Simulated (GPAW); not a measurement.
KCl (Sylvite), treated twice.

```
K Cl
1.0
     0.00000    3.14647    3.14647
     3.14647    0.00000    3.14647
     3.14647    3.14647    0.00000
K Cl
1 1
Direct
  0.00000 0.00000 0.00000
  0.50000 0.50000 0.50000
```

The cell and positions come from the Crystallography Open Database and are kept as given unless a step says otherwise.

The first (GPAW, G0W0 on PBE, PAW, 4×4×4 mesh, 259 bands, screening to 150 eV, Godby-Needs plasmon pole) moved the gap on the mesh from 5.19 eV to 8.00 eV.

Question: What gap does the second give (GPAW, G0W0 on PBE, PAW, 4×4×4 mesh, 259 bands, screening to 150 eV, full frequency, Hilbert transform)?

8.09 eV, that is +0.09 eV from the first. These two treatments agree here; that need not hold for other pole counts or grids.

These stock PAW sets were not made for GW.

In the G0W0 run levels were corrected at 1 k point alone, so a gap called «on the mesh» is the least over those, and an edge elsewhere would be missed.

Wall times in the study that this comes from, which may hold more runs than are used here (GPAW, PBE, KCl, 2 atoms, k-mesh 4×4×4, cutoff 450 eV), all on 4 MPI ranks of Intel Xeon Platinum 8259CL at 2.50GHz (Skylake/Cascade Lake), shared host:

| run | bands | screening cutoff | frequencies | wall time |
| --- | --- | --- | --- | --- |
| states at fixed density | 269 | – | – | 20 s |
| G0W0 | 259 | 150 eV | plasmon pole | 2.6 min |
| G0W0 | 259 | 150 eV | full frequency | 5.4 min |

Each time is that of one step. Some steps read the files of earlier runs, which need not all be listed here.

[Paths, hosts, dates, memory and timing lines, banners, echoed tables and standing remarks are left out of the program output.]

[Logs are printed without paths, hosts, clocks, repeated set-up lines and the standing remarks that a program may print on its own settings, such as how far it seeks lower states.]

[Runs of the session that timed out or met a known fault of the program may be left out.]

[Hosts, paths, dates, database ids (printed as entryN), source tags and the programs' standing remarks are cut or masked in the printed files.]
